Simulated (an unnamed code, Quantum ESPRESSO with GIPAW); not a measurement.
# B6P: NMR parameters from first principles

Aim: the magnetic shielding tensor of every site in B6P and the field gradients at its nuclei.

Calculated with Quantum ESPRESSO with GIPAW 8.0dev (patched build); DFT, PBEsol, plane-wave PAW (pslibrary 1.0.0 recipes), scalar-relativistic, GIPAW; a patched development version of the program.

## (1) The structure

The structure is trigonal, space group R-3m (No. 166). The conventional cell has a = 5.979 Å, b = 5.979 Å, c = 11.828 Å, α = 90.00°, β = 90.00°, γ = 120.00°. Nearest to P lie 3 B at 1.91 Å and 1 P at 2.24 Å. B has 6 B at 1.74 to 1.87 Å nearest. B has 5 B at 1.74 to 1.80 Å and 1 P at 1.91 Å nearest. Farther neighbours are not listed.

The cell is a computed entry of the Materials Project; it need not be the form that is stable at ambient conditions.

A relaxation of the atoms beforehand (Quantum ESPRESSO with GIPAW) moved none by more than 0.003 Å.

## (2) Self-consistent run

GIPAW is a response on top of the ground state, so the wavefunctions come first. Their errors pass straight into the induced current, hence the tight threshold. No empty states are asked for: the response is solved without them. The mesh has a spacing of 0.23 Å⁻¹ at most. The PAW files were made with ld1.x from the pslibrary 1.0.0 recipes, with GIPAW reconstruction switched on.

File scf.in:

```
&control
  calculation = 'scf'
  prefix = 'x'
  outdir = './tmp/'
  pseudo_dir = './'
/
&system
  ibrav = 0
  nat = 14
  ntyp = 2
  ecutwfc = 55
  ecutrho = 330
  nbnd = 23
/
&electrons
  conv_thr = 1.0d-10
  mixing_beta = 0.7
  electron_maxstep = 100
/
ATOMIC_SPECIES
  P 30.974 P.pbesol-n-kjpaw_psl.1.0.0-gipaw.UPF
  B 10.810 B.pbesol-n-kjpaw_psl.1.0.0-gipaw.UPF
CELL_PARAMETERS angstrom
  2.98968333 1.72609448 3.94255156
  -2.98968333 1.72609448 3.94255156
  0.00000000 -3.45218896 3.94255156
ATOMIC_POSITIONS crystal
  P 0.59484223 0.59484223 0.59484223
  P 0.40515777 0.40515777 0.40515777
  B 0.98698511 0.98698511 0.67368379
  B 0.98698511 0.67368379 0.98698511
  B 0.67368379 0.98698511 0.98698511
  B 0.32631621 0.01301489 0.01301489
  B 0.01301489 0.01301489 0.32631621
  B 0.01301489 0.32631621 0.01301489
  B 0.81612863 0.81612863 0.28255629
  B 0.81612863 0.28255629 0.81612863
  B 0.28255629 0.81612863 0.81612863
  B 0.71744371 0.18387137 0.18387137
  B 0.18387137 0.18387137 0.71744371
  B 0.18387137 0.71744371 0.18387137
K_POINTS automatic
  6 6 6 0 0 0
```

Run with:

```sh
$ mpirun -np 4 pw.x -nk 4 -in scf.in > scf.out
```

The log of the run:

```text
using ibrav=0 with symmetry is DISCOURAGED, use correct ibrav instead

     bravais-lattice index     =            0
     lattice parameter (alat)  =       9.9028  a.u.
     unit-cell volume          =     823.7871 (a.u.)^3
     number of atoms/cell      =           14
     number of atomic types    =            2
     number of electrons       =        46.00
     number of Kohn-Sham states=           23
     kinetic-energy cutoff     =      55.0000  Ry
     charge density cutoff     =     330.0000  Ry
     scf convergence threshold =      1.0E-10
     mixing beta               =       0.7000
     number of iterations used =            8  plain     mixing
     Exchange-correlation= SLA-PW-PSX-PSC
                           (   1   4  10   8   0   0   0)
[...]
P                 5.00    30.97400     P ( 1.00)
     B                 3.00    10.81000     B ( 1.00)

     12 Sym. Ops., with inversion, found
[...]
number of k points=    32
[...]
Dense  grid:    83485 G-vectors     FFT dimensions: (  60,  60,  60)

     Smooth grid:    45461 G-vectors     FFT dimensions: (  48,  48,  48)

     Check: negative core charge=   -0.000001

     Initial potential from superposition of free atoms

     starting charge      45.9963, renormalised to      46.0000
     Starting wfcs are   56 randomized atomic wfcs

     Self-consistent Calculation

     iteration #  1     ecut=    55.00 Ry     beta= 0.70
     Davidson diagonalization with overlap
     ethr =  1.00E-02,  avg # of iterations =  2.0

     total energy              =    -242.95318167 Ry
     estimated scf accuracy    <       1.51676823 Ry

     iteration #  2     ecut=    55.00 Ry     beta= 0.70
     Davidson diagonalization with overlap
     ethr =  3.30E-03,  avg # of iterations =  3.0

     total energy              =    -243.30067859 Ry
     estimated scf accuracy    <       0.78551270 Ry

     iteration #  3     ecut=    55.00 Ry     beta= 0.70
     Davidson diagonalization with overlap
     ethr =  1.71E-03,  avg # of iterations =  2.0

     total energy              =    -243.46668710 Ry
     estimated scf accuracy    <       0.00493922 Ry

[...]
total energy              =    -243.47023163 Ry
[...]
iteration # 11     ecut=    55.00 Ry     beta= 0.70
     Davidson diagonalization with overlap
     ethr =  1.19E-11,  avg # of iterations =  4.3

     total energy              =    -243.47023163 Ry
     estimated scf accuracy    <          1.8E-09 Ry

     iteration # 12     ecut=    55.00 Ry     beta= 0.70
     Davidson diagonalization with overlap
     ethr =  3.89E-12,  avg # of iterations =  2.2

     End of self-consistent calculation
     [one-electron energies left out]

!    total energy              =    -243.47023163 Ry
     total all-electron energy =     -1959.913763 Ry
     estimated scf accuracy    <          1.5E-11 Ry

     The total energy is the sum of the following terms:
     one-electron contribution =      30.18624889 Ry
     hartree contribution      =      12.10422909 Ry
     xc contribution           =     -44.16615250 Ry
     ewald contribution        =    -100.04288942 Ry
     one-center paw contrib.   =    -141.55166769 Ry

     convergence has been achieved in  12 iterations
[...]
JOB DONE.
```

The job ended after 43 s (4 MPI ranks of Arm Neoverse V1, shared host; peak memory 0.77 GiB).

It converged in 12 cycles to an estimated accuracy of 1e-11 Ry, on 32 irreducible k-points.

## (3) Shieldings

A uniform field breaks periodicity, so gipaw.x applies it as a wave of small q and takes the limit. It solves for the first-order states, builds the induced current and gets the field at each nucleus by Biot–Savart; the PAW spheres add what the smooth waves miss near the nuclei. pawproj makes the reconstruction use the PAW data sets' own projectors.

File nmr.in:

```
&inputgipaw
  job = 'nmr'
  prefix = 'x'
  tmp_dir = './tmp/'
  restart_mode = 'from_scratch'
  verbosity = 'low'
  q_gipaw = 0.01
  spline_ps = .true.
  conv_threshold = 1.0d-11
  use_nmr_macroscopic_shape = .false.
  pawproj(1) = .true.
  pawproj(2) = .true.
/
```

Run with:

```sh
$ mpirun -np 4 gipaw.x -in nmr.in > nmr.out
```

The log of the run:

```text
[banner, memory and clock lines left out]
[a note of our patched build left out]

     Parallelizing q-star over 1 images

     IMPORTANT: XC functional enforced from input :
     Exchange-correlation= PBESOL
                           (   1   4  10   8   0   0   0)
     Any further DFT definition will be discarded
     Please, verify this is what you really want

     Check: negative core charge=   -0.000001
[...]
WARNING: some symmetry operations do not permute x, y and z, so the susceptibility and the shape term are
     wrong: all shieldings move alike (in wurtzite BN nosym gave 13 and 6 ppm more at 3 and 6 points an axis).
     Run pw.x with nosym, and raise the mesh until the susceptibility stays

     alpha_pv=     29.7542 eV

     spline_ps is .false., expect some extrapolation errors

     q-space interpolation up to    66.00 Rydberg

     GIPAW job: nmr
     NMR macroscopic correction: no
[...]
Computing the magnetic susceptibility     isolve=0    ethr=  0.1000E-10
     Starting from scratch
     k-point #    1 of    32      pool #  1    cpu time:       1.1
[...]
End of magnetic susceptibility calculation

     f-sum rule (1st term):
           -46.4407         -0.0000         -0.0000
             0.0000        -46.4407          0.0000
             0.0000          0.0000        -46.4632

     f-sum rule (2nd term):
            -0.1636          0.0000         -0.0000
             0.0000         -0.1636          0.0000
            -0.0000         -0.0000         -0.1426

     f-sum rule (should be   -46.6008):
           -46.6043         -0.0000         -0.0000
             0.0000        -46.6043          0.0000
             0.0000          0.0000        -46.6058

[... susceptibilities left out ...]
     Contributions to the NMR chemical shifts: -------------------------------

     Macroscopic shape contribution in ppm:                    0.00
             0.0000          0.0000          0.0000
             0.0000          0.0000          0.0000
             0.0000          0.0000          0.0000

     Core contribution in ppm:

     Atom  1  P   pos: ( -0.000000 -0.000000  1.342579)  core sigma:         907.87
     Atom  2  P   pos: ( -0.000000  0.000000  0.914454)  core sigma:         907.87
     Atom  3  B   pos: ( -0.000000  0.206394  1.991948)  core sigma:         164.77
     Atom  4  B   pos: (  0.178742 -0.103197  1.991948)  core sigma:         164.77
     Atom  5  B   pos: ( -0.178742 -0.103197  1.991948)  core sigma:         164.77
     Atom  6  B   pos: (  0.178742  0.103197  0.265086)  core sigma:         164.77
     Atom  7  B   pos: ( -0.000000 -0.206394  0.265086)  core sigma:         164.77
     Atom  8  B   pos: ( -0.178742  0.103197  0.265086)  core sigma:         164.77
     Atom  9  B   pos: ( -0.000000  0.351501  1.440599)  core sigma:         164.77
     Atom 10  B   pos: (  0.304409 -0.175751  1.440599)  core sigma:         164.77
     Atom 11  B   pos: ( -0.304409 -0.175751  1.440599)  core sigma:         164.77
     Atom 12  B   pos: (  0.304409  0.175751  0.816434)  core sigma:         164.77
     Atom 13  B   pos: ( -0.000000 -0.351501  0.816434)  core sigma:         164.77
     Atom 14  B   pos: ( -0.304409  0.175751  0.816434)  core sigma:         164.77

     Bare contribution in ppm:

     Atom  1  P   pos: ( -0.000000 -0.000000  1.342579)  bare sigma:         -12.40
[...]
Atom  2  P   pos: ( -0.000000  0.000000  0.914454)  bare sigma:         -12.40
[...]
Atom  3  B   pos: ( -0.000000  0.206394  1.991948)  bare sigma:         -45.88
[...]
Atom  4  B   pos: (  0.178742 -0.103197  1.991948)  bare sigma:         -45.88
[...]
Atom  5  B   pos: ( -0.178742 -0.103197  1.991948)  bare sigma:         -45.88
[...]
Atom  6  B   pos: (  0.178742  0.103197  0.265086)  bare sigma:         -45.88
[...]
Atom  7  B   pos: ( -0.000000 -0.206394  0.265086)  bare sigma:         -45.88
[...]
Atom  8  B   pos: ( -0.178742  0.103197  0.265086)  bare sigma:         -45.88
[...]
Atom  9  B   pos: ( -0.000000  0.351501  1.440599)  bare sigma:         -39.52
[...]
Atom 10  B   pos: (  0.304409 -0.175751  1.440599)  bare sigma:         -39.52
[...]
Atom 11  B   pos: ( -0.304409 -0.175751  1.440599)  bare sigma:         -39.52
[...]
Atom 12  B   pos: (  0.304409  0.175751  0.816434)  bare sigma:         -39.52
[...]
Atom 13  B   pos: ( -0.000000 -0.351501  0.816434)  bare sigma:         -39.52
[...]
Atom 14  B   pos: ( -0.304409  0.175751  0.816434)  bare sigma:         -39.52
[...]
Diamagnetic contribution in ppm:

     Atom  1  P   pos: ( -0.000000 -0.000000  1.342579)  dia sigma:          -2.50
[...]
Atom  2  P   pos: ( -0.000000  0.000000  0.914454)  dia sigma:          -2.50
[...]
Atom  3  B   pos: ( -0.000000  0.206394  1.991948)  dia sigma:           3.22
[...]
Atom  4  B   pos: (  0.178742 -0.103197  1.991948)  dia sigma:           3.22
[...]
Atom  7  B   pos: ( -0.000000 -0.206394  0.265086)  para sigma:         -37.45
[...]
Atom  8  B   pos: ( -0.178742  0.103197  0.265086)  para sigma:         -37.45
[...]
Atom  9  B   pos: ( -0.000000  0.351501  1.440599)  para sigma:         -35.62
[...]
Atom 10  B   pos: (  0.304409 -0.175751  1.440599)  para sigma:         -35.62
[...]
Atom 11  B   pos: ( -0.304409 -0.175751  1.440599)  para sigma:         -35.62
[...]
Atom 12  B   pos: (  0.304409  0.175751  0.816434)  para sigma:         -35.62
[...]
Atom 13  B   pos: ( -0.000000 -0.351501  0.816434)  para sigma:         -35.62
[...]
Atom 14  B   pos: ( -0.304409  0.175751  0.816434)  para sigma:         -35.62
[...]
Paramagnetic US occ-occ contribution in ppm:

     Atom  1  P   pos: ( -0.000000 -0.000000  1.342579)  para_oo sigma:          -0.76
[...]
Atom  2  P   pos: ( -0.000000  0.000000  0.914454)  para_oo sigma:          -0.76
[...]
Atom  3  B   pos: ( -0.000000  0.206394  1.991948)  para_oo sigma:          -0.02
[...]
Atom  4  B   pos: (  0.178742 -0.103197  1.991948)  para_oo sigma:          -0.02
[...]
Atom  5  B   pos: ( -0.178742 -0.103197  1.991948)  para_oo sigma:          -0.02
[...]
Atom  6  B   pos: (  0.178742  0.103197  0.265086)  para_oo sigma:          -0.02
[...]
Atom  7  B   pos: ( -0.000000 -0.206394  0.265086)  para_oo sigma:          -0.02
[...]
Atom  8  B   pos: ( -0.178742  0.103197  0.265086)  para_oo sigma:          -0.02
[...]
Atom  9  B   pos: ( -0.000000  0.351501  1.440599)  para_oo sigma:          -0.06
[...]
Atom 10  B   pos: (  0.304409 -0.175751  1.440599)  para_oo sigma:          -0.06
[...]
Atom 11  B   pos: ( -0.304409 -0.175751  1.440599)  para_oo sigma:          -0.06
[...]
Atom 12  B   pos: (  0.304409  0.175751  0.816434)  para_oo sigma:          -0.06
[...]
Atom 13  B   pos: ( -0.000000 -0.351501  0.816434)  para_oo sigma:          -0.06
[...]
Atom 14  B   pos: ( -0.304409  0.175751  0.816434)  para_oo sigma:          -0.06
[...]
Paramagnetic US L_R Q_R contribution in ppm:

     Atom  1  P   pos: ( -0.000000 -0.000000  1.342579)  para_lq sigma:          70.23
[...]
Atom  2  P   pos: ( -0.000000  0.000000  0.914454)  para_lq sigma:          70.23
[...]
Atom  3  B   pos: ( -0.000000  0.206394  1.991948)  para_lq sigma:          -2.89
[...]
Atom  4  B   pos: (  0.178742 -0.103197  1.991948)  para_lq sigma:          -2.89
[...]
Atom  5  B   pos: ( -0.178742 -0.103197  1.991948)  para_lq sigma:          -2.89
[...]
Atom  6  B   pos: (  0.178742  0.103197  0.265086)  para_lq sigma:          -2.89
[...]
Atom  7  B   pos: ( -0.000000 -0.206394  0.265086)  para_lq sigma:          -2.89
[...]
Atom  8  B   pos: ( -0.178742  0.103197  0.265086)  para_lq sigma:          -2.89
[...]
Atom  9  B   pos: ( -0.000000  0.351501  1.440599)  para_lq sigma:          -2.95
[...]
Atom 10  B   pos: (  0.304409 -0.175751  1.440599)  para_lq sigma:          -2.95
[...]
Atom 11  B   pos: ( -0.304409 -0.175751  1.440599)  para_lq sigma:          -2.95
[...]
Atom 12  B   pos: (  0.304409  0.175751  0.816434)  para_lq sigma:          -2.95
[...]
Atom 13  B   pos: ( -0.000000 -0.351501  0.816434)  para_lq sigma:          -2.95
[...]
Atom 14  B   pos: ( -0.304409  0.175751  0.816434)  para_lq sigma:          -2.95
[...]
Total NMR chemical shifts in ppm: ---------------------------------------
     (adopting the Simpson convention for anisotropy and asymmetry)-----------

     Atom  1  P   pos: ( -0.000000 -0.000000  1.342579)  Total sigma:         379.13
           309.6942         -0.0000         -0.0000
            -0.0000        309.6943         -0.0000
            -0.0000         -0.0000        517.9905

     P       1    anisotropy:    208.30    eta:    0.0000
[...]
Atom  2  P   pos: ( -0.000000  0.000000  0.914454)  Total sigma:         379.13
[... its tensor is left out ...]
     Atom  3  B   pos: ( -0.000000  0.206394  1.991948)  Total sigma:          81.73
            89.5791          0.0000          0.0000
            -0.0000         79.3369         -4.0958
            -0.0000          8.2289         76.2862

     B       3    anisotropy:     11.77    eta:    0.6548
[...]
Atom  4  B   pos: (  0.178742 -0.103197  1.991948)  Total sigma:          81.73
[... its tensor is left out ...]
     Atom  5  B   pos: ( -0.178742 -0.103197  1.991948)  Total sigma:          81.73
[... its tensor is left out ...]
     Atom  6  B   pos: (  0.178742  0.103197  0.265086)  Total sigma:          81.73
[... its tensor is left out ...]
     Atom  7  B   pos: ( -0.000000 -0.206394  0.265086)  Total sigma:          81.73
[... its tensor is left out ...]
     Atom  8  B   pos: ( -0.178742  0.103197  0.265086)  Total sigma:          81.73
[... its tensor is left out ...]
     Atom  9  B   pos: ( -0.000000  0.351501  1.440599)  Total sigma:          89.90
            96.2715         -0.0000         -0.0000
             0.0000         71.5966        -10.6783
             0.0000         -3.8217        101.8469

     B       9    anisotropy:    -29.93    eta:    0.3620
[...]
Atom 10  B   pos: (  0.304409 -0.175751  1.440599)  Total sigma:          89.90
[... its tensor is left out ...]
     Atom 11  B   pos: ( -0.304409 -0.175751  1.440599)  Total sigma:          89.90
[... its tensor is left out ...]
     Atom 12  B   pos: (  0.304409  0.175751  0.816434)  Total sigma:          89.90
[... its tensor is left out ...]
     Atom 13  B   pos: ( -0.000000 -0.351501  0.816434)  Total sigma:          89.90
[... its tensor is left out ...]
     Atom 14  B   pos: ( -0.304409  0.175751  0.816434)  Total sigma:          89.90
[... its tensor is left out ...]
```

Run time: 9.3 min. Hardware: 4 MPI ranks; peak memory 0.43 GiB.

The f-sum rule is met to 0.0050 of 46.6 (0.01 %). Converged shieldings require that this miss be small, but a small miss does not prove them. gipaw.x warns that with these symmetry operations the susceptibility and the shape term are unreliable; the other terms are not touched.

From the symmetric part of each tensor, with principal values σ11 ≤ σ22 ≤ σ33: σ_iso is their mean, the span is σ33 − σ11 and the skew 3(σ_iso − σ22)/span. (gipaw.x prints an anisotropy in another convention.)

```csv
site,atom no.,atoms in cell,σ_iso (ppm),span (ppm),skew
P,1,2,379.1,208.3,1.00
B(1),3,6,81.7,14.3,0.28
B(2),9,6,89.9,33.5,-0.57
```

The macroscopic shape term is switched off. For a spherical sample the valence susceptibility of this run would add about 14 ppm to every site, a rough estimate, since the susceptibility converges slowly and lacks part of the PAW terms, above all in hexagonal and trigonal cells. Differences within the crystal don't depend on it, but shieldings of different compounds can't be compared to better than about that much without it.

An axis of order three or more runs through P, so two principal values coincide and the skew is ±1. In this run the largest span is that of P (site symmetry 3m), with principal values 309.7, 309.7 and 518.0 ppm.

How the isotropic values are made up (ppm). The core part is that of the free atom's core; bare is the current of the smooth valence states; the last two are what the PAW spheres add to the diamagnetic and the paramagnetic current:

```csv
site,core,bare,"reconstruction, dia","reconstruction, para"
P,907.9,-12.4,-2.5,-513.8
B(1),164.8,-45.9,3.2,-40.4
B(2),164.8,-39.5,3.3,-38.6
```

(Continued in part 2 of 2.)

[Banner, clock, file and message-heading lines were taken out of the pw.x and gipaw.x logs.]

[Logs are printed without paths, hosts, clocks, repeated set-up lines and the standing remarks that a program may print on its own settings, such as how far it seeks lower states.]

[Hosts, paths, dates, database ids (printed as entryN), source tags and the programs' standing remarks are cut or masked in the printed files.]

[Where no reference line passes its bar on scatter, no shift is given, so a measured shift of this compound may stand uncompared.]
